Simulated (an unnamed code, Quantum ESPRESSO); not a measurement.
## Polarisability and absorbance of two-dimensional ZrSeS (model structure)

Wanted: the polarisability per area and the absorbance of a ZrSeS (model structure) sheet. The structure is a model built here, which may or may not match a known phase. The cell is first relaxed with the unnamed code.

Method: DFT, PBE, plane waves with norm-conserving potentials (PseudoDojo), scalar-relativistic, independent-particle optical response without local fields and without the non-local commutator, in Quantum ESPRESSO 7.5.

### Step 1. The structure

The cell holds 3 atoms: 1 Zr, 1 Se and 1 S. Cell: a = 3.611 Å, b = 3.611 Å, c = 29.845 Å, α = 90.0°, β = 90.0°, γ = 120.0°. All Ti replaced by Zr in a single layer of TiSeS. Vacuum lies along c. The height across the vacuum is the one that the program set for its solve, not the one typed.

### Step 2. Relaxation

Spectra hang on bond lengths, so the cell is first brought to its minimum.

This step: DFT, PBE, plane-wave PAW, default files, scalar-relativistic, relaxation (unnamed code).

File input.yaml:

```yaml
crystal:
  lattice:
    - [3.6105838735, 2.9e-09, 0.0]
    - [-1.8052919393, 3.1268573555, 0.0]
    - [0.0, 0.0, 18.92030911]
  atoms:
    - { symbol: Zr, position: [0.0, 0.0, 0.49288607] }
    - { symbol: Se, position: [0.6666666667, 0.3333333333, 0.57988003] }
    - { symbol: S, position: [0.3333333333, 0.6666666667, 0.42011997] }
  periodic: [true, true, false]
kpoints:
  mp_grid: { grid: [7, 7, 1] }
scf:
  occupations: { method: fermi_dirac, width: 0.05 }
hamiltonian:
  xc: pbe
output:
  forces: true
  stress: true
relax:
  f_tol: 0.02
  max_steps: 50
  cell: {}
```

Launch:

```console
$ dft run input.yaml --threads 4 --pin off --max-ram 8192MiB --backend cpu --events-out ev --progress --plain --runs-dir out
```

Numbers of over 12 decimals in the logs are rounded to 6 here.

The program printed:

```text
Warning: crystal.periodic: the lattice vector that does not repeat stood 0.000° off the slab's normal, 18.920 Å along it as the deck builds it. The run solves the slab on a vector along the normal, 29.845 Å long, with every atom where it was (on the deck's vector they left 15.90 Å outside them, and the widest stretch free of ions among them is 1.65 Å). A fractional position that the run reports is one of the run's ce [...]
crystal.periodic: the lattice vector that does not repeat stood 0.000° off the slab's normal, 18.920 Å along it as the deck builds it. The run solves the slab on a vector along the normal, 29.845 Å long, with every atom where it was (on the deck's vector they left 15.90 Å outside them, and the widest stretch free of ions among them is 1.65 Å). A fractional position that the run reports is one of the run's cell, which [...]
Engine: dft, aarch64-unknown-linux-gnu
Pseudopotentials: kind: paw
Pseudopotential: Zr, paw, valence charge 12, recommended cutoff 420 eV (normal), Zr.paw
Pseudopotential: Se, paw, valence charge 16, recommended cutoff 420 eV (normal), Se.paw
Pseudopotential: S, paw, valence charge 6, recommended cutoff 420 eV (normal), S.paw
Functional definition: PBE
  parameter kappa = 0.804
  parameter beta = 0.066725
  exchange = pbe_x(kappa = kappa, mu = beta*pi^2/3)
  correlation = pbe_c(beta = beta)
Crystal: 3 atoms, lattice volume = 336.948 Å³
Basis set: ecut = 420 eV, 6519 PW (Γ), exchange–correlation on 50×50×400 points (8 copies of the dense FFT grid, shifted against one another)
Bands: 21, of which v1, the nominal top of the filled ones, is band 17 counted from 1 (16 counted from 0)
Symmetry: 6 space group operations
Space group: P3m1 (ITA 156), of the structure as read, at distance tolerance 7.0e-5 Å
k-points: 8 of 49 (time reversal used)
Non-local potential: Zr, projectors of the file, l = 0: 3, l = 1: 2, l = 2: 2, l = 3: 2
Non-local potential: Se, projectors of the file, l = 0: 2, l = 1: 2, l = 2: 3, l = 3: 1
Non-local potential: S, projectors of the file, l = 0: 2, l = 1: 2, l = 2: 2
PAW form: soft (Blöchl's): semilocal exchange-correlation on the pseudo side does not see the compensation charge
PAW one-centre angular grid: Zr, 590 points (default); XC on 64 Gauss nodes
PAW one-centre angular grid: Se, 590 points (default); XC on 64 Gauss nodes
PAW one-centre angular grid: S, 110 points (default); XC on 64 Gauss nodes
Initial density: superposition of atomic densities (neutral atoms: chi_scale 0, normalization atom), corrected by the library's trained network
Initial wavefunctions: pseudopotential atomic-orbital guess
Functional: x = pbe(κ = 0.804, μ = 0.219515), c = pbe(β = 0.066725)
SCF iter   1: F=—  HF=-10559.224380 eV  |F-HF|=—  |Δ(HF+E_count)|=         —  Δρ=1.07e-3  dr2=3.43e-2  ethr=1.77e-3  ⟨swp⟩=12.2  Hψ=1252  notcnv=0
preconditioner: auto → none  [insulator: Δε(μ)=0.502 eV  Ē_g=7.877 eV  σ=0.050 eV  W_gap=0.98  n_scr=16 (ndim 8)  ℏωp=8.1 eV  f_vac=0.773  D(μ)=0.04/eV (n_scr^D=0)  ε∞_Penn≈2.1]
SCF iter   2: F=—  HF=-10559.270510 eV  |F-HF|=—  |Δ(HF+E_count)|=   4.61e-2  Δρ=3.42e-3  dr2=5.16e-1  ethr=1.01e-4  ⟨swp⟩=4.5  Hψ=453  notcnv=0
preconditioner: auto → LDOS  [insulator: Δε(μ)=0.310 eV  Ē_g=7.860 eV  σ=0.050 eV  W_gap=0.90  n_scr=16 (ndim 8)  ℏωp=8.1 eV  f_vac=0.773  D(μ)=0.23/eV (n_scr^D=2)  ε∞_Penn≈2.1  β→1.0]
SCF iter   3: F=—  HF=-10559.222001 eV  |F-HF|=—  |Δ(HF+E_count)|=   4.85e-2  Δρ=4.85e-4  dr2=1.99e-3  ethr=1.01e-4  ⟨swp⟩=4.6  Hψ=387  notcnv=0
SCF iter   4: F=—  HF=-10559.221535 eV  |F-HF|=—  |Δ(HF+E_count)|=   4.66e-4  Δρ=1.12e-4  dr2=1.07e-4  ethr=5.85e-6  ⟨swp⟩=3.0  Hψ=343  notcnv=0
SCF iter   5: F=—  HF=-10559.221586 eV  |F-HF|=—  |Δ(HF+E_count)|=   5.03e-5  Δρ=6.25e-5  dr2=6.27e-5  ethr=3.16e-7  ⟨swp⟩=3.1  Hψ=336  notcnv=0
SCF iter   6: F=—  HF=-10559.221540 eV  |F-HF|=—  |Δ(HF+E_count)|=   4.51e-5  Δρ=1.68e-5  dr2=1.45e-6  ethr=1.84e-7  ⟨swp⟩=2.6  Hψ=244  notcnv=0
SCF iter   7: F=—  HF=-10559.221541 eV  |F-HF|=—  |Δ(HF+E_count)|=   4.38e-7  Δρ=6.33e-6  dr2=3.94e-7  ethr=4.26e-9  ⟨swp⟩=3.5  Hψ=398  notcnv=0
SCF iter   8: F=-10559.221541 eV  HF=-10559.221541 eV  |F-HF|=1.05e-8  |Δ(HF+E_count)|=   5.13e-8  Δρ=1.34e-6  dr2=1.65e-8  ethr=2.94e-10  ⟨swp⟩=4.8  Hψ=877  notcnv=0
SCF 1 converged in 8 iterations: F = -10559.221541 eV  dr2 = 1.65e-8
  greatest PAW one-centre occupation: 1.000 electrons in one spin orbital (limit 2), on the Se atom at site 1 (counted from 0), in its partial waves of l = 2
relax step   1: F+E_penalty+E_count = -10559.22154081 eV  Δ(F+E_penalty+E_count) = +0.000e0 eV  max|allowed force component| = 8.375e-1 eV/Å  Δτ_max = 0.0000 Å  P = +5.239 N/m  Ω = 336.948 Å³  fix = [c, alpha, beta]  reactions: c +0.000 N/m  (8 SCF iters, dr2 threshold 1.00e-7 eV, accepted)
Crystal: 3 atoms, lattice volume = 360.221 Å³
Basis set: ecut = 420 eV, 7107 PW (Γ), exchange–correlation on 50×50×400 points (8 copies of the dense FFT grid, shifted against one another)
Initial density: handed on by an earlier stage of this run
Initial wavefunctions: those handed on with the density
iter 1 solved again at ethr=8.10e-4 eV; its pass at ethr=3.10e-3 eV (dr2=2.75e-1 eV) is discarded
SCF iter   1: F=—  HF=-10559.355098 eV  |F-HF|=—  |Δ(HF+E_count)|=         —  Δρ=3.80e-3  dr2=2.80e-1  ethr=8.10e-4  ⟨swp⟩=2.0  Hψ=1238  notcnv=0
preconditioner: auto → none  [insulator: Δε(μ)=0.660 eV  Ē_g=7.519 eV  σ=0.050 eV  W_gap=1.00  n_scr=16 (ndim 8)  ℏωp=7.8 eV  f_vac=0.770  D(μ)=0.01/eV (n_scr^D=0)  ε∞_Penn≈2.1]
SCF iter   2: F=—  HF=-10559.471308 eV  |F-HF|=—  |Δ(HF+E_count)|=   1.16e-1  Δρ=8.04e-3  dr2=1.39e0  ethr=8.10e-4  ⟨swp⟩=4.4  Hψ=383  notcnv=0  recentre
preconditioner: auto → LDOS  [insulator: Δε(μ)=0.143 eV  Ē_g=7.110 eV  σ=0.050 eV  W_gap=0.57  n_scr=16 (ndim 8)  ℏωp=7.8 eV  f_vac=0.769  D(μ)=0.83/eV (n_scr^D=6)  ε∞_Penn≈2.2  β→1.0]
SCF iter   3: F=—  HF=-10559.309339 eV  |F-HF|=—  |Δ(HF+E_count)|=   1.62e-1  Δρ=1.10e-3  dr2=1.90e-2  ethr=8.10e-4  ⟨swp⟩=3.6  Hψ=367  notcnv=0
SCF iter   4: F=—  HF=-10559.306067 eV  |F-HF|=—  |Δ(HF+E_count)|=   3.27e-3  Δρ=2.18e-4  dr2=1.99e-4  ethr=5.58e-5  ⟨swp⟩=2.8  Hψ=317  notcnv=0
SCF iter   5: F=—  HF=-10559.306084 eV  |F-HF|=—  |Δ(HF+E_count)|=   1.70e-5  Δρ=1.20e-4  dr2=3.16e-4  ethr=5.84e-7  ⟨swp⟩=3.2  Hψ=363  notcnv=0
SCF iter   6: F=—  HF=-10559.306058 eV  |F-HF|=—  |Δ(HF+E_count)|=   2.65e-5  Δρ=4.12e-5  dr2=1.10e-5  ethr=5.84e-7  ⟨swp⟩=2.6  Hψ=217  notcnv=0
SCF iter   7: F=—  HF=-10559.306056 eV  |F-HF|=—  |Δ(HF+E_count)|=   1.86e-6  Δρ=1.20e-5  dr2=2.66e-6  ethr=3.22e-8  ⟨swp⟩=3.4  Hψ=324  notcnv=0
SCF iter   8: F=-10559.306056 eV  HF=-10559.306056 eV  |F-HF|=2.95e-8  |Δ(HF+E_count)|=   1.59e-7  Δρ=3.26e-6  dr2=3.74e-8  ethr=8.82e-10  ⟨swp⟩=5.2  Hψ=865  notcnv=0
SCF 2 converged in 8 iterations: F = -10559.306056 eV  dr2 = 3.74e-8
relax step   2: F+E_penalty+E_count = -10559.30605583 eV  Δ(F+E_penalty+E_count) = -8.452e-2 eV  max|allowed force component| = 8.453e-1 eV/Å  Δτ_max = 0.0747 Å  P = -1.029 N/m  Ω = 360.221 Å³  energy of the carried Pulay correction = -5.475e-4 eV  fix = [c, alpha, beta]  reactions: c -0.000 N/m  (8 SCF iters, dr2 threshold 3.00e-7 eV, accepted)
Crystal: 3 atoms, lattice volume = 367.195 Å³
Basis set: ecut = 420 eV, 7215 PW (Γ), exchange–correlation on 50×50×400 points (8 copies of the dense FFT grid, shifted against one another)
iter 1 solved again at ethr=6.31e-5 eV; its pass at ethr=3.10e-3 eV (dr2=2.14e-2 eV) is discarded
SCF iter   1: F=—  HF=-10559.354477 eV  |F-HF|=—  |Δ(HF+E_count)|=         —  Δρ=1.73e-3  dr2=2.57e-2  ethr=6.31e-5  ⟨swp⟩=2.5  Hψ=1279  notcnv=0
preconditioner: auto → none  [insulator: Δε(μ)=0.815 eV  Ē_g=7.439 eV  σ=0.050 eV  W_gap=1.00  n_scr=16 (ndim 8)  ℏωp=7.8 eV  f_vac=0.776  D(μ)=0.00/eV (n_scr^D=0)  ε∞_Penn≈2.1]
SCF iter   2: F=—  HF=-10559.359515 eV  |F-HF|=—  |Δ(HF+E_count)|=   5.04e-3  Δρ=1.83e-3  dr2=6.78e-2  ethr=6.31e-5  ⟨swp⟩=3.9  Hψ=335  notcnv=0  recentre
SCF iter   3: F=—  HF=-10559.351246 eV  |F-HF|=—  |Δ(HF+E_count)|=   8.27e-3  Δρ=9.35e-4  dr2=1.28e-2  ethr=6.31e-5  ⟨swp⟩=3.6  Hψ=311  notcnv=0  defer=1
SCF iter   4: F=—  HF=-10559.349969 eV  |F-HF|=—  |Δ(HF+E_count)|=   1.28e-3  Δρ=5.66e-4  dr2=2.14e-3  ethr=3.75e-5  ⟨swp⟩=2.6  Hψ=256  notcnv=0  defer=1
SCF iter   5: F=—  HF=-10559.349773 eV  |F-HF|=—  |Δ(HF+E_count)|=   1.96e-4  Δρ=1.73e-4  dr2=5.67e-5  ethr=6.29e-6  ⟨swp⟩=2.4  Hψ=237  notcnv=0
SCF iter   6: F=—  HF=-10559.349712 eV  |F-HF|=—  |Δ(HF+E_count)|=   6.06e-5  Δρ=4.22e-5  dr2=1.77e-5  ethr=1.67e-7  ⟨swp⟩=3.4  Hψ=364  notcnv=0
SCF iter   7: F=-10559.349711 eV  HF=-10559.349711 eV  |F-HF|=6.31e-8  |Δ(HF+E_count)|=   1.42e-6  Δρ=1.02e-5  dr2=2.57e-7  ethr=8.82e-10  ⟨swp⟩=6.4  Hψ=937  notcnv=0
SCF 3 converged in 7 iterations: F = -10559.349711 eV  dr2 = 2.57e-7
relax step   3: F+E_penalty+E_count = -10559.34971081 eV  Δ(F+E_penalty+E_count) = -4.365e-2 eV  max|allowed force component| = 8.719e-2 eV/Å  Δτ_max = 0.0939 Å  P = -0.403 N/m  Ω = 367.195 Å³  energy of the carried Pulay correction = -7.045e-4 eV  fix = [c, alpha, beta]  reactions: c -0.000 N/m  (7 SCF iters, dr2 threshold 3.00e-7 eV, accepted)
[...]
relax step   4: F+E_penalty+E_count = -10559.35307771 eV  Δ(F+E_penalty+E_count) = -3.367e-3 eV  max|allowed force component| = 2.583e-2 eV/Å  Δτ_max = 0.0171 Å  P = -0.041 N/m  Ω = 362.811 Å³  energy of the carried Pulay correction = -6.062e-4 eV  fix = [c, alpha, beta]  reactions: c -0.000 N/m  (6 SCF iters, dr2 threshold 3.00e-7 eV, accepted)
[...]
relax step   5: F+E_penalty+E_count = -10559.35314627 eV  Δ(F+E_penalty+E_count) = -6.855e-5 eV  max|allowed force component| = 4.932e-3 eV/Å  Δτ_max = 0.0023 Å  P = +0.006 N/m  Ω = 362.284 Å³  energy of the carried Pulay correction = -5.943e-4 eV  fix = [c, alpha, beta]  reactions: c +0.000 N/m  (6 SCF iters, dr2 threshold 4.17e-8 eV, accepted)
Basis set: ecut = 420 eV, 7131 PW (Γ), exchange–correlation on 54×54×400 points (8 copies of the dense FFT grid, shifted against one another)
Initial wavefunctions: pseudopotential atomic-orbital guess (no wavefunctions were taken with the density)
iter 1 solved again at ethr=9.07e-8 eV; its pass at ethr=3.10e-3 eV (dr2=3.08e-5 eV) is discarded
SCF iter   1: F=—  HF=-10559.344113 eV  |F-HF|=—  |Δ(HF+E_count)|=         —  Δρ=2.96e-4  dr2=8.53e-6  ethr=9.07e-8  ⟨swp⟩=5.9  Hψ=1888  notcnv=0
preconditioner: auto → none  [insulator: Δε(μ)=0.773 eV  Ē_g=7.505 eV  σ=0.050 eV  W_gap=1.00  n_scr=16 (ndim 8)  ℏωp=7.8 eV  f_vac=0.773  D(μ)=0.00/eV (n_scr^D=0)  ε∞_Penn≈2.1]
SCF iter   2: F=—  HF=-10559.350435 eV  |F-HF|=—  |Δ(HF+E_count)|=   6.32e-3  Δρ=1.48e-4  dr2=3.01e-6  ethr=2.51e-8  ⟨swp⟩=3.2  Hψ=293  notcnv=0
SCF iter   3: F=—  HF=-10559.353074 eV  |F-HF|=—  |Δ(HF+E_count)|=   2.64e-3  Δρ=6.02e-5  dr2=1.78e-5  ethr=8.84e-9  ⟨swp⟩=4.2  Hψ=329  notcnv=0  recentre
SCF iter   4: F=—  HF=-10559.353510 eV  |F-HF|=—  |Δ(HF+E_count)|=   4.36e-4  Δρ=3.33e-5  dr2=3.68e-6  ethr=8.84e-9  ⟨swp⟩=2.4  Hψ=225  notcnv=0
SCF iter   5: F=—  HF=-10559.353764 eV  |F-HF|=—  |Δ(HF+E_count)|=   2.54e-4  Δρ=9.59e-6  dr2=2.39e-7  ethr=8.84e-9  ⟨swp⟩=2.5  Hψ=226  notcnv=0
SCF iter   6: F=—  HF=-10559.353795 eV  |F-HF|=—  |Δ(HF+E_count)|=   3.13e-5  Δρ=3.18e-6  dr2=1.62e-8  ethr=7.04e-10  ⟨swp⟩=2.9  Hψ=252  notcnv=0
SCF iter   7: F=—  HF=-10559.353801 eV  |F-HF|=—  |Δ(HF+E_count)|=   6.39e-6  Δρ=9.09e-7  dr2=1.73e-9  ethr=4.78e-11  ⟨swp⟩=3.4  Hψ=300  notcnv=0
SCF iter   8: F=—  HF=-10559.353802 eV  |F-HF|=—  |Δ(HF+E_count)|=   8.72e-7  Δρ=1.13e-7  dr2=5.79e-11  ethr=5.09e-12  ⟨swp⟩=3.5  Hψ=344  notcnv=0
SCF iter   9: F=-10559.353802 eV  HF=-10559.353802 eV  |F-HF|=1.16e-8  |Δ(HF+E_count)|=   2.29e-8  Δρ=4.23e-8  dr2=2.68e-12  ethr=1.00e-12  ⟨swp⟩=9.9  Hψ=1021  notcnv=0
SCF 6 converged in 9 iterations: F = -10559.353802 eV  dr2 = 2.68e-12
relax step   6: F+E_penalty+E_count = -10559.35380227 eV  Δ(F+E_penalty+E_count) = -6.560e-4 eV  max|allowed force component| = 4.954e-3 eV/Å  Δτ_max = 0.0000 Å  P = +0.009 N/m  Ω = 362.284 Å³  fix = [c, alpha, beta]  reactions: c +0.000 N/m  stress off target by 8.91e-3 N/m on what of the cell is left free  SCF on the basis re-selected at this cell (its energy is not comparable with the rows above)  (9 SCF iters)
basis re-selected at this cell: Δ(F+E_penalty+E_count) = -6.560e-4 eV, ΔP = +0.003 N/m vs the last step (what re-selecting the basis moved, of the pressure what is left beyond the Pulay correction that the steps carried, after the strain that the cell walked since its last selection, with what the two solves' SCF thresholds leave and, on support functions, any second-order correction that the steps lacked; it is no measure of the basis error at this ecutwfc). The dense FFT grid was sized anew with the basis: this SCF ran on 27×27×200 points, the steps before it on 25×25×200, so part of this shift can come from that change (see relax.cell in the input reference). [rest of the remark cut]
SCF converged after 9 iterations
Free energy (F): -10559.353802 eV
Harris-Foulkes:  -10559.353802 eV  (|F-HF|=1.16e-8)
Internal energy: -10559.353748 eV  (E = F + TS)
E sigma→0 (E₀):  -10559.353775 eV
Entropy (-TS):   -0.000055 eV (-0.018 meV/atom)
Fermi energy:    -5.512592 eV
--- Per-component energies (eV) ---
  E_band       = -1004.011205
  E_kinetic    = 557.394674
  E_local      = -55217.590431  (includes V_loc(G=0)·N_el)
  E_nonlocal   = -489.772042
  E_hartree    = 27193.945266
  E_xc         = -363.556433
  E_vxc        = -377.133221  (∫ρ·V_xc dr)
  E_paw        = -5464.554110  (= ΣΔE_a)
  E_vpaw       = 135.199739  (= ΣTr[D̂ρ^β])
  E_aug_tail   = -0.000569  (compensation charges beyond the density's cutoff)
  E_ewald      = 23224.779898
  E_smearing   = -0.000055  (= −TS)
  E_closure    = -0.000000  (closes the sum)
  Σ components = -10559.353802   (vs F -10559.353802, Δ=0.00e0)
--- Forces (eV/Å), atoms counted from 1 ---
  atom   1  Zr    -0.00000000     0.00000000     0.00495347
  atom   2  Se     0.00000000     0.00000000    -0.00191521
  atom   3  S     -0.00000000     0.00000000    -0.00303839
  max |Σ_I F_I| component: 1.28e-7 eV/Å
--- 2D stress c σ (N/m, compression-positive) ---
        0.008912      -0.000000      -0.000000
       -0.000000       0.008912      -0.000000
       -0.000000      -0.000000       0.000000
  P = ½ c Tr σ = 0.0089 N/m
--- Relaxed structure (5 steps of the walk, 5 accepted, 1 SCFs on fresh bases) ---
  F+E_penalty+E_count = -10559.35380227 eV   max|allowed force component| = 4.954e-3 eV/Å   (the final SCF, on the basis selected at the relaxed cell)
  cell:  # Å, volume = 362.2838 Å³
    - [3.743866, 3.0301157261432825e-9, 0]
    - [-1.871933, 3.242283, 0]
    - [0, 0, 29.845419]
  atoms:
    - { symbol: Zr, position: [1.8161118356983636e-19, 1.4528894691697132e-19, 0.312668] }
    - { symbol: Se, position: [0.666667, 0.333333, 0.367513] }
    - { symbol: S, position: [0.333333, 0.666667, 0.266225] }
```

Wall time 9.6 s (4 threads of Arm Neoverse V2, shared host); peak memory 0.61 GiB; 34 s of CPU time.

With the open boundary the program solves in a cell lengthened to 29.8 Å along the normal; volumes below are of that cell.

The steps of the relaxation:

```
step  energy less that of the first step (eV)  largest force component (eV/Å)  volume (Å³)
   1                                   0.0000                          0.8375       336.95
   2                                  -0.0845                          0.8453       360.22
   3                                  -0.1282                          0.0872       367.20
   4                                  -0.1315                          0.0258       362.81
   5                                  -0.1316                          0.0049       362.28
  6*                                  -0.1323                          0.0050       362.28
```

Relaxation steps marked * repeat the geometry before them on a plane-wave basis chosen anew for their cell, so energy and pressure can jump there.

Forces are held to the 6 operations that the run works with; a distortion that breaks them can't arise in this run.

```
cell as run  before  after  change
      a (Å)   3.611  3.744  +3.7 %
      b (Å)   3.611  3.744  +3.7 %
```

The relaxed structure:

```xyz
3
Lattice="3.7439 0.0000 0.0000 -1.8719 3.2423 0.0000 0.0000 0.0000 29.8454" Properties=species:S:1:pos:R:3
Zr    0.0000    0.0000    9.3317
Se    1.8719    1.0808   10.9686
S     0.0000    2.1615    7.9456
```

The relaxation ends with a largest force component of 0.0050 eV/Å.

(Continued in part 2 of 4.)

[Machine, clock, banner and «Message from routine» lines are left out of the logs.]

[Logs are printed without paths, hosts, clocks, repeated set-up lines and the standing remarks that a program may print on its own settings, such as how far it seeks lower states.]

[Hosts, paths, dates, database ids (printed as entryN), source tags and the programs' standing remarks are cut or masked in the printed files.]
